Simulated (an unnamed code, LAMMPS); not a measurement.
**liquid (K,Li)2CO3 at 1100 K (102 atoms): close-ups with forces and charges**

Density of this cell: 1.85 g/cm³. The cell holds 102 atoms: 17 C, 51 O, 13 K and 21 Li. Its edges and angles: a = 11.454 Å, b = 11.454 Å, c = 11.454 Å, α = 90.0°, β = 90.0°, γ = 90.0°. 13 K+, 21 Li+, 17 CO3 2- placed at random, at 1.85 g/cm³; overlaps pushed apart, then 10 ps at 1500 K with harmonic planar carbonate ions with charges +1 on C and -1 on O; Joung-Cheatham ions (J. Phys. Chem. B 112, 9020 (2008)); charges of ions scaled by 0.8. Snapshot after 20 ps at 1100 K and fixed volume.

Computed with the unnamed code: Kohn-Sham DFT, PBE, PAW (set soft_2), plane waves; cutoff 420 eV, Γ point, gaussian smearing of 0.025 eV. Geometry: the geometry as built.

The whole cell was solved; only parts of it are printed.

A closer look about O11, which has 5 bonded neighbours where the commonest count for O is 4: 22 atoms, nearest first, numbered in the order of the input, with positions taken from that point.

```
 atom      x      y      z  distance (Å)  bonds  intrinsic-atomic-orbital charge (e)     Fx     Fy  Fz (eV/Å)
  O11   0.00   0.00   0.00          0.00      5                                -0.68  -1.49   4.74       4.54
   C9  -0.19  -0.46  -1.13          1.24      3                                 0.59   3.30  -6.69       1.42
  O10   1.05  -0.75  -1.62          2.06      4                                -0.76  -1.76   0.14      -3.77
  O12  -1.20  -1.29  -1.20          2.13      4                                -0.71  -1.33   0.46      -2.69
 Li94   2.09  -0.73  -0.04          2.21      5                                 0.75  -0.12  -0.07       0.01
Li101  -2.01  -0.85   0.72          2.30      5                                 0.75   0.34   0.11      -0.24
 Li84   1.67   1.34  -1.89          2.86      5                                 0.77  -0.22  -0.81      -0.58
  K75  -1.21   2.69   0.24          2.96      6                                 0.87   0.32  -0.12       0.21
  O35   2.46   1.38   1.03          3.00      5                                -0.65  -4.80   1.12       3.69
  K80   0.36   0.53   3.14          3.20      7                                 0.87  -0.14   0.08      -0.34
  O34   3.21   0.66  -0.83          3.39      5                                -0.77  -1.85   0.89      -2.56
  C33   3.05   1.68   0.00          3.48      3                                 0.53   8.02  -5.33      -0.94
  O54  -2.69   1.02   1.97          3.49      6                                -0.75   5.59  -2.19       4.22
  O56  -3.48   0.50   0.03          3.52      6                                -0.73  -0.14  -3.20      -4.05
  O40   1.21   3.35  -1.31          3.80      4                                -0.68  -2.65  -3.39       1.27
  C53  -3.59   1.04   1.13          3.90      3                                 0.62  -2.63   4.95       0.71
  O19  -2.44  -1.95   2.48          3.99      4                                -0.76  -1.12   1.95       0.10
  O64   3.01  -2.55   0.82          4.03      5                                -0.78  -6.26   1.93      -5.28
  O18  -1.00  -3.50   1.92          4.12      2                                -0.71  -0.35  -1.77       0.13
 Li85  -1.73  -2.75  -2.74          4.24      3                                 0.78  -0.12  -0.05       0.10
 Li95   1.20  -1.36  -3.87          4.27      6                                 0.75   0.38   0.79       0.36
  C17  -1.61  -2.84   2.85          4.33      3                                 0.63   3.45   0.14       1.17
```

The column of bonds counts only the pairs O-Li within 2.58 Å, O-C within 1.73 Å, O-K within 3.52 Å; other neighbours, such as metal atoms beside each other in a compound, aren't counted, and periodic images can show an atom twice.

A closer look about O63, which bears the longest force: 27 atoms, nearest first, numbered in the order of the input, with positions taken from that point.

```
 atom      x      y      z  distance (Å)  bonds  intrinsic-atomic-orbital charge (e)     Fx     Fy  Fz (eV/Å)
  O63   0.00   0.00   0.00          0.00      5                                -0.70   5.95  -8.24       7.39
  C61  -0.51   1.00  -0.35          1.17      3                                 0.64  -1.98   1.04      -3.81
  O64  -1.31   0.71  -1.26          1.95      5                                -0.78  -6.26   1.93      -5.28
  O62  -0.04   2.12  -0.20          2.13      4                                -0.76   0.59   6.17       1.76
 Li86   0.59   0.13   2.35          2.43      4                                 0.77   0.16   0.31       0.29
  K71   2.27   1.40  -0.02          2.67      7                                 0.84   0.50  -0.15       0.44
  K74  -0.12  -1.59  -2.35          2.84      6                                 0.84   0.61   0.08       0.48
  K72  -1.73  -1.98   1.43          2.99      6                                 0.88   0.04   0.01      -0.56
  O67   2.84  -1.10   0.61          3.10      4                                -0.81  -1.05   2.91      -0.73
   O6  -1.24  -0.29   3.25          3.49      5                                -0.78   0.86  -3.06      -1.08
  O43   2.17   0.03  -2.91          3.63      6                                -0.80   0.77   0.38      -0.32
  K77   0.95   2.41  -2.58          3.66      7                                 0.85  -0.06   0.28      -0.50
  C65   3.06  -1.31   1.90          3.84      3                                 0.64  -1.75  -1.76      -3.74
Li102   2.45  -2.95   0.29          3.85      5                                 0.77  -0.79   0.31       0.57
  O68   2.48  -0.87   2.90          3.92      4                                -0.68  -1.39   2.84       1.81
  O51   0.52  -3.92  -0.31          3.97      6                                -0.75   0.05   1.06      -4.66
 Li94  -2.23   2.53  -2.12          3.98      5                                 0.75  -0.12  -0.07       0.01
 Li83   3.59  -1.06  -1.41          4.00      4                                 0.79   0.03   0.41       0.12
  O14   1.07   1.95   3.47          4.12      4                                -0.65  -0.20  -2.58       1.40
  O50   0.74  -3.68   1.72          4.13      4                                -0.70  -0.16  -0.57       3.82
 Li99  -0.37   4.16  -0.02          4.18      4                                 0.79   0.63   0.15       0.40
  C13   1.40   2.98   2.86          4.36      3                                 0.62   1.29   1.23      -3.25
  O39  -2.17  -3.24  -2.11          4.43      4                                -0.76  -0.88  -0.26       5.32
  C49   0.20  -4.38   0.81          4.46      3                                 0.60   1.34   0.39       0.12
  O16   2.55   3.06   2.15          4.53      3                                -0.78  -1.73   0.50       1.44
   C5  -1.90   0.22   4.22          4.63      3                                 0.62   3.17   3.78      -2.13
  K76  -3.29  -1.20  -3.06          4.65      4                                 0.88  -0.36   0.92       0.48
```

The column of bonds counts only the pairs O-Li within 2.58 Å, O-C within 1.73 Å, O-K within 3.52 Å; other neighbours, such as metal atoms beside each other in a compound, aren't counted, and periodic images can show an atom twice.

A closer look about K75, one of the 13 K atoms: 24 atoms, nearest first, numbered in the order of the input, with positions taken from that point.

```
 atom      x      y      z  distance (Å)  bonds  intrinsic-atomic-orbital charge (e)     Fx     Fy  Fz (eV/Å)
  K75   0.00   0.00   0.00          0.00      6                                 0.87   0.32  -0.12       0.21
  O59   1.50   1.14   2.03          2.78      4                                -0.69   0.86  -3.73      -9.35
  O54  -1.49  -1.67   1.73          2.82      6                                -0.75   5.59  -2.19       4.22
  O40   2.42   0.66  -1.55          2.95      4                                -0.68  -2.65  -3.39       1.27
  O11   1.21  -2.69  -0.24          2.96      5                                -0.68  -1.49   4.74       4.54
  C53  -2.38  -1.66   0.89          3.03      3                                 0.62  -2.63   4.95       0.71
  O56  -2.27  -2.19  -0.21          3.16      6                                -0.73  -0.14  -3.20      -4.05
   C1  -2.07   2.38  -0.37          3.18      3                                 0.56  -2.33   2.55      -0.79
   O2  -2.25   2.08   0.86          3.18      5                                -0.74   0.52  -1.60       1.15
   O4  -1.18   3.26  -0.65          3.52      3                                -0.73   2.52   0.09      -0.19
  O55  -3.26  -0.75   1.16          3.54      3                                -0.75  -2.69   0.56      -0.80
   C9   1.02  -3.15  -1.37          3.58      3                                 0.59   3.30  -6.69       1.42
 Li90  -0.02   3.14   1.83          3.63      3                                 0.76   0.18   0.41       0.55
Li101  -0.81  -3.54   0.48          3.66      5                                 0.75   0.34   0.11      -0.24
  C37   3.21   1.56  -1.30          3.80      3                                 0.60   1.60   3.50      -0.54
  C57   1.59   1.35   3.19          3.81      3                                 0.63  -2.46   3.19       3.31
 Li84   2.88  -1.35  -2.13          3.83      5                                 0.77  -0.22  -0.81      -0.58
  K70  -1.83   0.55   3.34          3.84      6                                 0.85  -0.05  -0.17       0.02
 Li87   1.85   1.61  -3.04          3.90      5                                 0.77   0.44   0.09      -0.95
  K80   1.57  -2.16   2.90          3.94      7                                 0.87  -0.14   0.08      -0.34
   O3  -2.99   2.24  -1.27          3.95      3                                -0.69  -0.42  -2.03      -0.15
  O35   3.67  -1.32   0.79          3.98      5                                -0.65  -4.80   1.12       3.69
  O39   3.36   2.26  -0.27          4.06      4                                -0.76  -0.88  -0.26       5.32
 Li93   3.91   0.87   0.86          4.10      5                                 0.76   0.42  -0.22       1.01
```

The column of bonds counts only the pairs O-Li within 2.58 Å, O-C within 1.73 Å, O-K within 3.52 Å; other neighbours, such as metal atoms beside each other in a compound, aren't counted, and periodic images can show an atom twice.

Local excerpt of 22 atoms (numbers count through the whole input) about O42, whose charge lies farthest from its element's mean; x, y, z are measured from there.

```
 atom      x      y      z  distance (Å)  bonds  intrinsic-atomic-orbital charge (e)     Fx     Fy  Fz (eV/Å)
  O42   0.00   0.00   0.00          0.00      4                                -0.65  -0.80   2.83      -1.54
  C41   0.59  -0.88   0.62          1.22      3                                 0.59   0.88  -3.89       2.86
  O43   0.11  -1.28   1.82          2.23      6                                -0.80   0.77   0.38      -0.32
  O44   1.56  -1.61   0.09          2.24      4                                -0.78   0.22   0.67      -0.14
  K77  -1.11   1.09   2.15          2.65      7                                 0.85  -0.06   0.28      -0.50
  K81  -0.87  -2.16  -1.29          2.66      8                                 0.86   0.07   0.34      -0.59
  K69   1.83   2.26  -0.32          2.93      5                                 0.86   0.20  -0.40      -0.21
 Li85   3.35  -0.81  -0.09          3.44      3                                 0.78  -0.12  -0.05       0.10
  O14  -0.99   0.64  -3.26          3.46      4                                -0.65  -0.20  -2.58       1.40
   O7  -3.27  -0.27  -1.80          3.74      4                                -0.75   0.13  -0.15       2.77
 Li97  -2.62   1.48  -2.33          3.80      4                                 0.77   0.22  -0.35      -0.15
  O56   1.60   2.44   2.68          3.96      6                                -0.73  -0.14  -3.20      -4.05
  O12   3.88   0.65   1.45          4.19      4                                -0.71  -1.33   0.46      -2.69
  C13  -0.66   1.66  -3.87          4.26      3                                 0.62   1.29   1.23      -3.25
 Li92   2.22  -3.67   0.22          4.29      5                                 0.75  -0.31   0.28       0.18
  K74  -2.17  -2.91   2.38          4.34      6                                 0.84   0.61   0.08       0.48
 Li83   1.53  -2.37   3.32          4.36      4                                 0.79   0.03   0.41       0.12
  O68   0.43  -2.18  -3.82          4.42      4                                -0.68  -1.39   2.84       1.81
  O34  -3.16   2.60   1.81          4.48      5                                -0.77  -1.85   0.89      -2.56
 Li89   1.90  -3.17  -2.64          4.54      4                                 0.77   0.36  -0.08      -0.32
  O46  -3.64   2.63  -1.20          4.64      5                                -0.72   0.09  -4.34       2.65
Li101   3.06   1.09   3.37          4.68      5                                 0.75   0.34   0.11      -0.24
```

The column of bonds counts only the pairs O-Li within 2.58 Å, O-C within 1.73 Å, O-K within 3.52 Å; other neighbours, such as metal atoms beside each other in a compound, aren't counted, and periodic images can show an atom twice.

Neighbours are counted within 2.58 Å (O-Li), 1.73 Å (O-C), 3.52 Å (O-K).

Length of the force by element and coordination:

```
element  coordination  atoms  mean length of the force (eV/Å)  spread   least   most
      C           all     17                             4.83    1.99    1.40   9.68
      K           all     13                            0.521   0.256  0.0347   1.10
      K             4      1                             1.10       0    1.10   1.10
      K             5      2                            0.452  0.0388   0.413  0.491
      K             6      4                            0.479   0.217   0.182  0.776
      K             7      5                            0.435   0.224  0.0347  0.687
      K             8      1                            0.684       0   0.684  0.684
     Li           all     21                            0.661   0.291   0.144   1.12
     Li             3      4                            0.511   0.284   0.163  0.861
     Li             4      8                            0.612   0.185   0.425  0.956
     Li             5      8                            0.749   0.342   0.144   1.12
     Li             6      1                            0.944       0   0.944  0.944
      O           all     51                             4.42    2.63    0.72   12.6
      O             2      1                             1.81       0    1.81   1.81
      O             3      6                             2.07   0.586    1.16   2.86
      O             4     25                             4.36    2.49    0.72   11.0
      O             5     12                             5.74    3.00   0.923   12.6
      O             6      7                             4.75    1.94   0.917   7.34
```

Intrinsic-atomic-orbital charges by element and coordination:

```
element  coordination  atoms  mean charge (e)  spread   least    most
      C           all     17            0.609  0.0284   0.528   0.643
      K           all     13            0.858  0.0143   0.840   0.880
      K             4      1            0.880       0   0.880   0.880
      K             5      2            0.853   0.011   0.842   0.864
      K             6      4            0.860  0.0161   0.841   0.880
      K             7      5            0.853  0.0117   0.840   0.868
      K             8      1            0.862       0   0.862   0.862
     Li           all     21            0.766  0.0125   0.746   0.789
     Li             3      4            0.770  0.0084   0.758   0.782
     Li             4      8            0.774  0.0122   0.749   0.789
     Li             5      8            0.759  0.0077   0.748   0.770
     Li             6      1            0.746       0   0.746   0.746
      O           all     51           -0.737  0.0409  -0.820  -0.651
      O             2      1           -0.706       0  -0.706  -0.706
      O             3      6           -0.748  0.0301  -0.784  -0.692
      O             4     25           -0.731  0.0428  -0.816  -0.651
      O             5     12           -0.729  0.0378  -0.781  -0.653
      O             6      7           -0.768  0.0308  -0.820  -0.725
```

The force components of 2.4 eV/Å r.m.s. hold both thermal displacement and the mismatch between the potential that made the cell and DFT. The network of bonds at the start is that of the classical potential that made the cell, and needn't be the one that DFT or experiment would give. Only the Γ point is sampled, in a cell whose shortest periodic width is 11 Å.

Measured cost: 11 s on 8 threads of Arm Neoverse V2, shared host (unnamed code, SCF and DOS, PBE, K13Li21C17O51, 102 atoms, k-mesh 1×1×1, cutoff 420 eV).

[Logs are printed without paths, hosts, clocks, repeated set-up lines and the standing remarks that a program may print on its own settings, such as how far it seeks lower states.]

[Hosts, paths, dates, database ids (printed as entryN), source tags and the programs' standing remarks are cut or masked in the printed files.]
